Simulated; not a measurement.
**Zn_Al (+1) in a 72-atom cell of AlN (P6_3mc)**

Aim: the structure, spin and electronic states of Zn_Al in AlN (P6_3mc) with charge +1. The model is a cell of 72 host atoms with 1 Al taken out and 1 Zn put in.

Method: plane-wave PAW DFT, r2SCAN; relaxation and single points of a defect supercell at fixed charge in a uniform background.

### Step 1. The starting structure

The cell holds 72 atoms: 35 Al, 36 N and 1 Zn. Its edges and angles: a = 9.320 Å, b = 9.320 Å, c = 9.956 Å, α = 90.0°, β = 90.0°, γ = 120.0°. It derives from AlN (space group P6_3mc). Nearest the centre at fractional (0.444, 0.556, 0.500): Zn34 at 0.00 Å, N11 at 1.89 Å, N43 at 1.89 Å, N35 at 1.89 Å, N40 at 1.90 Å, Al9 at 3.07 Å, Al13 at 3.07 Å, Al41 at 3.07 Å. The cell carries charge +1.

Coordinates:

```xyz
72
Lattice="9.3196 0.0000 0.0000 -4.6598 8.0710 0.0000 0.0000 0.0000 9.9565" Properties=species:S:1:pos:R:3 pbc="T T T"
Al    1.5533    0.8968    2.4852
Al    0.0000    1.7936    4.9743
N     1.5533    0.8968    4.3848
N     0.0000    1.7936    1.8957
Al    1.5533    0.8968    7.4634
Al    0.0000    1.7936    9.9525
N     1.5533    0.8968    9.3631
N     0.0000    1.7936    6.8739
Al    0.0000    3.5871    2.4852
Al   -1.5533    4.4839    4.9743
N     0.0000    3.5871    4.3848
N    -1.5533    4.4839    1.8957
Al    0.0000    3.5871    7.4634
Al   -1.5533    4.4839    9.9525
N     0.0000    3.5871    9.3631
N    -1.5533    4.4839    6.8739
Al   -1.5533    6.2774    2.4852
Al   -3.1065    7.1742    4.9743
N    -1.5533    6.2774    4.3848
N    -3.1065    7.1742    1.8957
Al   -1.5533    6.2774    7.4634
Al   -3.1065    7.1742    9.9525
N    -1.5533    6.2774    9.3631
N    -3.1065    7.1742    6.8739
Al    4.6598    0.8968    2.4852
Al    3.1065    1.7936    4.9743
N     4.6598    0.8968    4.3848
N     3.1065    1.7936    1.8957
Al    4.6598    0.8968    7.4634
Al    3.1065    1.7936    9.9525
N     4.6598    0.8968    9.3631
N     3.1065    1.7936    6.8739
Al    3.1065    3.5871    2.4852
Zn    1.5533    4.4839    4.9743
N     3.1065    3.5871    4.3848
N     1.5533    4.4839    1.8957
Al    3.1065    3.5871    7.4634
Al    1.5533    4.4839    9.9525
N     3.1065    3.5871    9.3631
N     1.5533    4.4839    6.8739
Al    1.5533    6.2774    2.4852
Al    0.0000    7.1742    4.9743
N     1.5533    6.2774    4.3848
N     0.0000    7.1742    1.8957
Al    1.5533    6.2774    7.4634
Al    0.0000    7.1742    9.9525
N     1.5533    6.2774    9.3631
N     0.0000    7.1742    6.8739
Al    7.7663    0.8968    2.4852
Al    6.2130    1.7936    4.9743
N     7.7663    0.8968    4.3848
N     6.2130    1.7936    1.8957
Al    7.7663    0.8968    7.4634
Al    6.2130    1.7936    9.9525
N     7.7663    0.8968    9.3631
N     6.2130    1.7936    6.8739
Al    6.2130    3.5871    2.4852
Al    4.6598    4.4839    4.9743
N     6.2130    3.5871    4.3848
N     4.6598    4.4839    1.8957
Al    6.2130    3.5871    7.4634
Al    4.6598    4.4839    9.9525
N     6.2130    3.5871    9.3631
N     4.6598    4.4839    6.8739
Al    4.6598    6.2774    2.4852
Al    3.1065    7.1742    4.9743
N     4.6598    6.2774    4.3848
N     3.1065    7.1742    1.8957
Al    4.6598    6.2774    7.4634
Al    3.1065    7.1742    9.9525
N     4.6598    6.2774    9.3631
N     3.1065    7.1742    6.8739
```

Screening for the image-charge correction: ε∞ = (4.49, 4.49, 4.72), ε0 = (8.15, 8.15, 9.65), computed on the host (DFPT, PBEsol, on the r2SCAN cell), and a cell off the functional's own equilibrium shifts the ionic part.

The cell's shortest repeat is 9.3 Å.

Spin is on, and the cell's moment is fixed at 2 μB.

### Step 2. Relaxing the atoms, r2SCAN

Each atom starts 0.05 Å or so off its site in a random direction: a symmetric start keeps its symmetry, and would miss off-centre moves and Jahn–Teller distortions. Forces are taken at one point at (¼, ¼, ¼). The cell holds 1 electron fewer than the neutral one, with a uniform background that keeps it neutral on the whole. The moment is locked at 2 μB to get this spin state; other moments, where tried, are runs of their own.

The input, qp1_M2.relax/input.yaml:

```yaml
crystal:
  lattice:
    - [3.10652185, 3.0e-08, 0.0]
    - [-1.55326095, 2.69032682, 0.0]
    - [0.0, 0.0, 4.97823886]
  atoms:
    - { symbol: Al, position: [0.66666667, 0.33333333, 0.49920333] }
    - { symbol: Al, position: [0.33333333, 0.66666667, 0.99920333] }
    - { symbol: "N", position: [0.66666667, 0.33333333, 0.88079667] }
    - { symbol: "N", position: [0.33333333, 0.66666667, 0.38079667] }
  supercell: [3, 3, 2]
  defects: [{ substitution: { at: 33, symbol: Zn } }]
total_charge: 1
basis:
  ecutwfc: 500
  xc_grid: 2
hamiltonian:
  xc: r2scan
  pseudopotentials: { kind: paw, paw: { folder: soft_1 } }
kpoints:
  mp_grid: { grid: [1, 1, 1], shift: [0.25, 0.25, 0.25] }
magnetization:
  spin_polarized: true
  initial_magnetization: 2
  spin_locking: { lock_magnetization: hard }
scf:
  occupations: { method: fixed }
  max_iter: 100
output:
  forces: true
  charged_corrections: { epsilon: [4.49, 4.49, 4.72], static_epsilon: [8.15, 8.15, 9.65] }
relax:
  f_tol: 0.02
  max_steps: 80
  random_displacement: { amplitude: 0.05, seed: 8900 }
checkpoint:
  write: "../qp1_M2.relax.run"
  compress: false
  write_wavefunctions: true
  write_every: 100000
```

Started as:

```console
$ dft run input.yaml --threads 4 --pin off --max-ram 7536MiB --backend cpu --events-out ev --progress --plain --runs-dir out
```

Numbers of over 12 decimals in the logs are rounded to 6 here.

Output:

```text
[... repeated set-up lines and file paths are left out, and long positions are rounded to six places ...]
Warning: This run holds its total moment fixed (magnetization.spin_locking.lock_magnetization: hard) and mixes its density by anderson or broyden (scf.mixing.algorithm, typed or taken by auto). [...]
Engine: dft, aarch64-unknown-linux-gnu
Pseudopotentials: kind: paw
Pseudopotential: Al, paw, valence charge 3, recommended cutoff 500 eV (meta_gga), soft_1/Al.paw
Pseudopotential: N, paw, valence charge 5, recommended cutoff 500 eV (meta_gga), soft_1/N.paw
Pseudopotential: Zn, paw, valence charge 12, recommended cutoff 500 eV (meta_gga), soft_1/Zn.paw
Functional definition: r2SCAN
  parameter k0 = 0.174
  parameter k1 = 0.065
  parameter a1 = 4.9479
  exchange = r2scan_x(k0 = k0, k1 = k1, a1 = a1)
  correlation = r2scan_c
Crystal: 72 atoms, lattice volume = 748.907 Å³
Basis set: ecut = 500 eV, 18913 PW (Γ), exchange–correlation on 144×144×150 points (8 copies of the dense FFT grid, shifted against one another)
Bands: 221, of which v1, the nominal top of the filled ones, is band 148 counted from 1 (147 counted from 0)
Symmetry: 1 space group operations
k-points: 1
Non-local potential: Al, projectors of the file, l = 0: 2, l = 1: 2, l = 2: 1
Non-local potential: N, projectors of the file, l = 0: 2, l = 1: 2, l = 2: 1
Non-local potential: Zn, projectors of the file, l = 0: 2, l = 1: 2, l = 2: 3, l = 3: 1
PAW form: soft (Blöchl's): semilocal exchange-correlation on the pseudo side does not see the compensation charge
PAW frozen core: Al, regenerated for the run's functional (the file was generated under x = pbe(κ = 0.804, μ = 0.219515), c = pbe(β = 0.066725))
PAW frozen core: N, regenerated for the run's functional (the file was generated under x = pbe(κ = 0.804, μ = 0.219515), c = pbe(β = 0.066725))
PAW frozen core: Zn, regenerated for the run's functional (the file was generated under x = pbe(κ = 0.804, μ = 0.219515), c = pbe(β = 0.066725))
PAW one-centre angular grid: Al, 302 points (default); XC on 160 Gauss nodes
PAW one-centre angular grid: N, 302 points (default); XC on 160 Gauss nodes
PAW one-centre angular grid: Zn, 590 points (default); XC on 160 Gauss nodes
Initial density: superposition of atomic densities (chi_scale 0.1, normalization cell, long waves kept (reshape's long-wave potential 0.26 eV rms))
Starting moments: Σ|m| = 2 μB on 72 of 72 sites
Initial wavefunctions: pseudopotential atomic-orbital guess
Functional: x = r2scan, c = r2scan; τ floored in thin density (d = 2e-4 eV/Å³)
SCF iter   1: F=—  HF=-36249.565574 eV  |F-HF|=—  |Δ(HF+E_count)|=         —  Δρ=6.98e-2 (↑6.98e-2 ↓6.74e-2)  dr2=1.71e2  dr2_τ=4.74e0  dr2_m=1.03e-1  M=2.000 μB ∫|m|=2.001 μB  β_m=1.20  ethr=3.10e-3  ⟨swp⟩=5.0  Hψ=1428  notcnv=0  defer=132
preconditioner: auto → Resta (q_TF=auto, 2.337 Å⁻¹)  ε∞=3.4  [insulator: Δε(μ)=0.053 eV  Ē_g=15.227 eV  n_scr=162 (ndim 8)  ℏωp=23.3 eV  f_vac=0.000  ε∞_Penn≈3.4]
spin=Collinear: Resta preconditioning applied to the charge; magnetization (m = ρ↑ − ρ↓) channel mixes plain (no charge-response kernel on spin).
SCF iter   2: F=—  HF=-36215.326083 eV  |F-HF|=—  |Δ(HF+E_count)|=    3.42e1  Δρ=3.61e-2 (↑3.56e-2 ↓3.61e-2)  dr2=4.61e1  dr2_τ=3.90e-1  dr2_m=2.03e-1  M=2.000 μB ∫|m|=2.304 μB  β_m=1.20  ethr=3.10e-3  ⟨swp⟩=3.0  Hψ=770  notcnv=0  defer=140  κ⁻¹=1.0e0(r=1)
SCF iter   3: F=—  HF=-36210.575956 eV  |F-HF|=—  |Δ(HF+E_count)|=    4.75e0  Δρ=1.83e-2 (↑1.83e-2 ↓1.81e-2)  dr2=6.38e0  dr2_τ=7.79e-2  dr2_m=9.17e-2  M=2.000 μB ∫|m|=2.256 μB  β_m=1.20  ethr=3.10e-3  ⟨swp⟩=2.5  Hψ=760  notcnv=0  defer=138  κ⁻¹=9.3e-2(r=2)
SCF iter   4: F=—  HF=-36211.471773 eV  |F-HF|=—  |Δ(HF+E_count)|=   8.96e-1  Δρ=1.23e-2 (↑1.23e-2 ↓1.23e-2)  dr2=2.32e0  dr2_τ=3.40e-2  dr2_m=1.33e-2  M=2.000 μB ∫|m|=2.229 μB  β_m=1.20  ethr=2.15e-3  ⟨swp⟩=2.0  Hψ=463  notcnv=0  defer=141  κ⁻¹=1.0e-2(r=3)
SCF iter   5: F=—  HF=-36211.643556 eV  |F-HF|=—  |Δ(HF+E_count)|=   1.72e-1  Δρ=5.40e-3 (↑5.40e-3 ↓5.36e-3)  dr2=4.38e-1  dr2_τ=9.24e-3  dr2_m=7.65e-3  M=2.000 μB ∫|m|=2.236 μB  β_m=1.20  ethr=7.85e-4  ⟨swp⟩=2.0  Hψ=312  notcnv=0  defer=141  κ⁻¹=5.8e-3(r=4)
SCF iter   6: F=—  HF=-36211.726094 eV  |F-HF|=—  |Δ(HF+E_count)|=   8.25e-2  Δρ=2.00e-3 (↑1.42e-3 ↓2.00e-3)  dr2=7.28e-2  dr2_τ=1.35e-3  dr2_m=4.30e-3  M=2.000 μB ∫|m|=2.224 μB  β_m=1.20  ethr=1.48e-4  ⟨swp⟩=2.0  Hψ=687  notcnv=0  defer=141  κ⁻¹=6.2e-4(r=5)
SCF iter   7: F=—  HF=-36211.727628 eV  |F-HF|=—  |Δ(HF+E_count)|=   1.53e-3  Δρ=9.09e-4 (↑9.09e-4 ↓8.34e-4)  dr2=1.42e-2  dr2_τ=2.60e-4  dr2_m=2.34e-4  M=2.000 μB ∫|m|=2.220 μB  β_m=1.20  ethr=2.46e-5  ⟨swp⟩=2.5  Hψ=462  notcnv=0  defer=142  κ⁻¹=2.3e-4(r=6)
SCF iter   8: F=—  HF=-36211.728726 eV  |F-HF|=—  |Δ(HF+E_count)|=   1.10e-3  Δρ=6.05e-4 (↑5.02e-4 ↓6.05e-4)  dr2=5.41e-3  dr2_τ=9.38e-5  dr2_m=1.56e-4  M=2.000 μB ∫|m|=2.220 μB  β_m=1.20  ethr=4.80e-6  ⟨swp⟩=2.5  Hψ=565  notcnv=0  defer=142  κ⁻¹=1.4e-5(r=7)
SCF iter   9: F=—  HF=-36211.728066 eV  |F-HF|=—  |Δ(HF+E_count)|=   6.60e-4  Δρ=2.60e-4 (↑2.31e-4 ↓2.60e-4)  dr2=1.05e-3  dr2_τ=1.83e-5  dr2_m=2.54e-5  M=2.000 μB ∫|m|=2.220 μB  β_m=1.20  ethr=1.83e-6  ⟨swp⟩=2.0  Hψ=601  notcnv=0  defer=142  κ⁻¹=5.8e-6(r=8)
SCF iter  10: F=—  HF=-36211.728249 eV  |F-HF|=—  |Δ(HF+E_count)|=   1.83e-4  Δρ=1.18e-4 (↑1.07e-4 ↓1.18e-4)  dr2=3.15e-4  dr2_τ=2.68e-6  dr2_m=3.58e-6  M=2.000 μB ∫|m|=2.221 μB  β_m=1.20  ethr=3.54e-7  ⟨swp⟩=2.5  Hψ=578  notcnv=0  defer=142  κ⁻¹=8.0e-6(r=8)
SCF iter  11: F=—  HF=-36211.728352 eV  |F-HF|=—  |Δ(HF+E_count)|=   1.03e-4  Δρ=6.47e-5 (↑6.30e-5 ↓6.47e-5)  dr2=8.53e-5  dr2_τ=5.42e-7  dr2_m=1.81e-6  M=2.000 μB ∫|m|=2.220 μB  β_m=1.20  ethr=1.06e-7  ⟨swp⟩=2.0  Hψ=559  notcnv=0  defer=142  κ⁻¹=8.0e-6(r=8)
SCF iter  12: F=—  HF=-36211.728361 eV  |F-HF|=—  |Δ(HF+E_count)|=   8.53e-6  Δρ=4.10e-5 (↑4.10e-5 ↓3.73e-5)  dr2=3.45e-5  dr2_τ=1.89e-7  dr2_m=2.06e-7  M=2.000 μB ∫|m|=2.220 μB  β_m=1.20  ethr=2.88e-8  ⟨swp⟩=1.5  Hψ=453  notcnv=0  defer=142  κ⁻¹=9.3e-6(r=8)
SCF iter  13: F=—  HF=-36211.728364 eV  |F-HF|=—  |Δ(HF+E_count)|=   3.70e-6  Δρ=1.71e-5 (↑1.41e-5 ↓1.71e-5)  dr2=5.15e-6  dr2_τ=8.73e-8  dr2_m=4.08e-7  M=2.000 μB ∫|m|=2.220 μB  β_m=1.20  ethr=3.38e-9  ⟨swp⟩=2.5  Hψ=1276  notcnv=0  κ⁻¹=6.3e-6(r=8)
SCF iter  14: F=-36211.728363 eV  HF=-36211.728364 eV  |F-HF|=7.59e-7  |Δ(HF+E_count)|=   2.16e-7  Δρ=8.72e-6 (↑6.37e-6 ↓8.72e-6)  dr2=1.61e-6  dr2_τ=2.34e-8  dr2_m=7.61e-8  M=2.000 μB ∫|m|=2.220 μB  ethr=1.74e-9  ⟨swp⟩=3.0  Hψ=1006  notcnv=0
SCF 1 converged in 14 iterations: F = -36211.728363 eV  dr2 = 1.61e-6
[...]
relax step   7: F+E_penalty+E_count = -36213.89270190 eV  Δ(F+E_penalty+E_count) = -6.994e-3 eV  max|allowed force component| = 1.838e-2 eV/Å  Δτ_max = 0.0379 Å  (7 SCF iters, dr2 threshold 1.51e-5 eV, accepted)
iter 1 solved again at ethr=2.23e-9 eV; its pass at ethr=3.10e-3 eV (dr2=6.60e-6 eV) is discarded
SCF iter   1: F=—  HF=-36213.892701 eV  |F-HF|=—  |Δ(HF+E_count)|=         —  Δρ=1.52e-5 (↑1.48e-5 ↓1.52e-5)  dr2=6.60e-6  dr2_τ=4.11e-8  dr2_m=7.31e-8  M=2.000 μB ∫|m|=2.246 μB  β_m=1.20  ethr=2.23e-9  ⟨swp⟩=1.0  Hψ=1018  notcnv=0  defer=134
SCF iter   2: F=—  HF=-36213.892702 eV  |F-HF|=—  |Δ(HF+E_count)|=   9.22e-7  Δρ=1.14e-5 (↑1.12e-5 ↓1.14e-5)  dr2=4.00e-6  dr2_τ=1.76e-8  dr2_m=6.84e-9  M=2.000 μB ∫|m|=2.246 μB  β_m=1.20  ethr=2.23e-9  ⟨swp⟩=1.0  Hψ=310  notcnv=0  defer=134  κ⁻¹=1.0e0(r=1)
SCF iter   3: F=—  HF=-36213.892703 eV  |F-HF|=—  |Δ(HF+E_count)|=   1.05e-6  Δρ=5.62e-6 (↑2.94e-6 ↓5.62e-6)  dr2=4.01e-7  dr2_τ=1.44e-8  dr2_m=6.04e-8  M=2.000 μB ∫|m|=2.246 μB  β_m=1.20  ethr=1.35e-9  ⟨swp⟩=2.0  Hψ=563  notcnv=0  defer=134  κ⁻¹=3.3e-2(r=2)
SCF iter   4: F=—  HF=-36213.892703 eV  |F-HF|=—  |Δ(HF+E_count)|=   9.06e-8  Δρ=3.78e-6 (↑1.78e-6 ↓3.78e-6)  dr2=2.62e-7  dr2_τ=2.81e-9  dr2_m=1.64e-8  M=2.000 μB ∫|m|=2.246 μB  β_m=1.20  ethr=3.38e-11  ⟨swp⟩=4.0  Hψ=1046  notcnv=0  κ⁻¹=1.2e-2(r=3)
SCF iter   5: F=-36213.892703 eV  HF=-36213.892703 eV  |F-HF|=1.03e-8  |Δ(HF+E_count)|=   1.60e-8  Δρ=1.07e-6 (↑1.00e-6 ↓1.07e-6)  dr2=2.73e-8  dr2_τ=1.66e-10  dr2_m=7.02e-10  M=2.000 μB ∫|m|=2.246 μB  ethr=3.38e-11  ⟨swp⟩=2.0  Hψ=1181  notcnv=0
SCF 8 converged in 5 iterations: F = -36213.892703 eV  dr2 = 2.73e-8
relax step   8: F+E_penalty+E_count = -36213.89270320 eV  Δ(F+E_penalty+E_count) = -1.300e-6 eV  max|allowed force component| = 1.833e-2 eV/Å  Δτ_max = 0.0000 Å  (5 SCF iters, accepted)
NSCF: frozen V_eff on 1 k-points
the band table was solved once a step of the walk had ended and its energy, with any forces and stress, was formed, with the checks that follow a solve (2361 applications of the Hamiltonian). They found nothing against the state; [...]
iter 1 solved again at ethr=9.22e-12 eV; its pass at ethr=3.10e-3 eV (dr2=2.73e-8 eV) is discarded
SCF iter   1: F=—  HF=-36213.892703 eV  |F-HF|=—  |Δ(HF+E_count)|=         —  Δρ=1.07e-6 (↑1.00e-6 ↓1.07e-6)  dr2=2.73e-8  dr2_τ=1.66e-10  dr2_m=7.03e-10  M=2.000 μB ∫|m|=2.246 μB  β_m=1.20  ethr=9.22e-12  ⟨swp⟩=1.0  Hψ=1234  notcnv=0
SCF iter   2: F=-36213.892703 eV  HF=-36213.892703 eV  |F-HF|=7.02e-9  |Δ(HF+E_count)|=   8.26e-9  Δρ=7.38e-7 (↑7.35e-7 ↓7.38e-7)  dr2=1.43e-8  dr2_τ=9.00e-11  dr2_m=2.34e-11  M=2.000 μB ∫|m|=2.246 μB  ethr=9.22e-12  ⟨swp⟩=2.0  Hψ=746  notcnv=0
SCF 9 converged in 2 iterations: F = -36213.892703 eV  dr2 = 1.43e-8
NSCF: frozen V_eff on 1 k-points
the band table was solved once a step of the walk had ended and its energy, with any forces and stress, was formed, with the checks that follow a solve (1599 applications of the Hamiltonian). They found nothing against the state; [...]
SCF converged after 2 iterations
Stability not checked: this state was not tested for a lower state beside it, because the mixer in use, unlike msr1, does not test its closes by its own steps (another_mixer; see scf.mixing.algorithm and scf.lower_state_search)
Magnetization: 2.0000 μB (149.0000 up, 147.0000 down)
Absolute magnetization: 2.2545 μB (∫|ρ↑−ρ↓|, with the PAW one-centre terms)
Spin contamination: 0.0108 ħ² per cell (⟨S²⟩ above its minimum at these occupations)
Per-site moments (μB) at R_I (Å): [(-3.501930139138343e-5, 0.776830), (-0.000143118, 0.768753), (0.00949124, 0.772629), [... 69 left out ...]
Free energy (F): -36213.892703 eV
Harris-Foulkes:  -36213.892703 eV  (|F-HF|=7.02e-9)
Internal energy: -36213.892703 eV  (E = F + TS)
E sigma→0 (E₀):  -36213.892703 eV
Fermi energy:    6.726818 (↑ 6.697264, ↓ 6.726818) eV
--- Per-component energies (eV) ---
  E_band       = 422.229191
  E_kinetic    = 5780.615949
  E_local      = -10027.554901  (includes V_loc(G=0)·N_el)
  E_nonlocal   = 2386.043901
  E_hartree    = 3807.899923
  E_xc         = -3489.306480
  E_vxc        = -4246.815869  (∫ρ·V_xc dr)
  E_paw        = -23216.631450  (= ΣΔE_a)
  E_vpaw       = -1312.787344  (= ΣTr[D̂ρ^β])
  E_aug_tail   = 0.000501  (compensation charges beyond the density's cutoff)
  E_vtau       = 226.927383  (kinetic-family band-sum trace: ∫τ·v_τ [+ j·A + Jᵃ·Aᵃ] dr)
  E_ewald      = -11451.609412
  E_core_change = -3.350733  (= ΣΔE_core)
  E_smearing   = -0.000000  (= −TS)
  E_closure    = -0.000000  (closes the sum)
  E_deformation_potential = 17.222695  (in the stress; not in F)
  Σ components = -36213.892703   (vs F -36213.892703, Δ=0.00e0)
--- Forces (eV/Å), atoms counted from 1 ---
  atom   1  Al     0.00872875     0.00864435    -0.00872721
  atom   2  Al     0.00149875     0.00486901    -0.00091465
  [... 6 atoms left out ...]
  atom   9  Al    -0.00031524    -0.00063023    -0.00603767
  [... 1 atom left out ...]
  atom  11  N      0.01330943    -0.00543170     0.00813385
  [... 1 atom left out ...]
  atom  13  Al     0.00062254     0.00765895    -0.00337323
  [... 20 atoms left out ...]
  atom  34  Zn    -0.00548851     0.01757390     0.00169229
  atom  35  N      0.01482430    -0.01719112     0.00601949
  [... 1 atom left out ...]
  atom  37  Al    -0.01068805     0.00975347     0.00006704
  [... 2 atoms left out ...]
  atom  40  N      0.00279642    -0.01338528    -0.00674603
  atom  41  Al    -0.00177107    -0.00256103    -0.00437098
  [... 1 atom left out ...]
  atom  43  N     -0.00020039    -0.01155424    -0.00128639
  [... 1 atom left out ...]
  atom  45  Al    -0.00664309     0.00472304     0.00363015
  [... 27 atoms left out ...]
  max |Σ_I F_I| component: 8.78e-3 eV/Å
--- Charged-cell corrections in eV (Makov–Payne, q = +1.000 e, ε = [8.150, 8.150, 9.650]) ---
  F (periodic)     = -36213.892703  (uncorrected; the corrections below are reported, never added to it)
  E_corr1          = +0.262777  (monopole, q²α_M/2ε̄L, of the cell on which ε is isotropic)
  F Makov-Payne    = -36213.629926  (F + E_corr1; no measured alignment; for a localised charge, not one spread in a band: unchecked)
  no potential alignment in this run, which stands beside a crystal: run the host's input off dft write-host-input, and read the two finished runs by dft place-levels (neither reads a slab, a wire or a sheet, whose cell leaves a vacuum)
--- Band table (eV) ---
  k-point 0 ↑: bands = ["-8.7879", "-8.4732", "-8.4401", "-8.3424", [... 213 left out ...] "17.8261", "17.8757", "17.8974", "17.9343"]
  k-point 0 ↓: bands = ["-8.6853", "-8.3707", "-8.3559", "-8.2388", [... 213 left out ...] "17.8511", "17.9115", "17.9385", "17.9765"]
--- Relaxed structure (8 steps of the walk, 7 accepted, 0 SCFs on fresh bases) ---
  F+E_penalty+E_count = -36213.89270320 eV   max|allowed force component| = 1.833e-2 eV/Å
  atoms:
    - { symbol: Al, position: [0.221569, 0.110397, 0.249288] }
    - { symbol: Al, position: [0.107796, 0.218479, 0.500456] }
    [... 6 atoms left out ...]
    - { symbol: Al, position: [0.220817, 0.442510, 0.247697] }
    [... 1 atom left out ...]
    - { symbol: N, position: [0.209441, 0.436219, 0.438522] }
    [... 1 atom left out ...]
    - { symbol: Al, position: [0.216554, 0.441222, 0.750211] }
    [... 20 atoms left out ...]
    - { symbol: Zn, position: [0.439267, 0.559936, 0.494515] }
    - { symbol: N, position: [0.561096, 0.438859, 0.437080] }
    [... 1 atom left out ...]
    - { symbol: Al, position: [0.557793, 0.442094, 0.750578] }
    [... 2 atoms left out ...]
    - { symbol: N, position: [0.444366, 0.555945, 0.701714] }
    - { symbol: Al, position: [0.557185, 0.778834, 0.247742] }
    [... 1 atom left out ...]
    - { symbol: N, position: [0.563585, 0.790265, 0.438808] }
    [... 1 atom left out ...]
    - { symbol: Al, position: [0.558739, 0.783357, 0.750401] }
    [... 27 atoms left out ...]
```

Run time: 4.7 min. Hardware: 4 threads of Arm Neoverse V1, shared host; peak memory 2.7 GiB; 19 min of CPU time.

The steps of the relaxation:

```tsv
step	energy less that of the first step (eV)	largest force component (eV/Å)
1	0.0000	2.3746
2	-1.5086	1.2802
3	-2.0800	0.8100
4	-2.1295	0.5724
5	-2.1068	0.3910
6	-2.1573	0.2654
7	-2.1643	0.0184
8	-2.1643	0.0183
```

Relaxation step 5 was tried and not accepted.

The atoms that moved most (Å, from the sites as typed, ahead of the random displacement, the mean shift of all atoms taken out):

```tsv
atom	dx	dy	dz	length
N40	0.000	0.002	0.112	0.112
N11	-0.078	-0.067	-0.020	0.105
N43	0.019	0.100	-0.017	0.103
N35	0.080	-0.046	-0.034	0.098
Zn34	-0.066	0.035	-0.052	0.091
Al33	0.001	-0.002	-0.045	0.046
Al45	0.006	0.044	0.007	0.045
Al13	-0.035	-0.027	0.005	0.045
```

The largest force component ends at 0.0183 eV/Å, within the tolerance of 0.02 eV/Å. The energy fell by 2.16 eV, counted from the randomly displaced start.

Neighbours of Zn34 at the end:

```tsv
atom	distance (Å)
N11	1.939
N43	1.942
N35	2.042
N40	2.064
Al9	3.025
N36	3.026
Al41	3.027
Al10	3.058
Al42	3.060
Al33	3.108
Al13	3.117
```

(Continued in part 2 of 2.)

[Logs are printed without paths, hosts, clocks, repeated set-up lines and the standing remarks that a program may print on its own settings, such as how far it seeks lower states.]

[Hosts, paths, dates, database ids (printed as entryN), source tags and the programs' standing remarks are cut or masked in the printed files.]

[A defect's name tells the site on which it was built; relaxed atoms can leave that site.]

[For some hosts the program warned that the k-mesh of the response run may be too coarse for force constants and the static dielectric constant; such warnings are not shown here.]
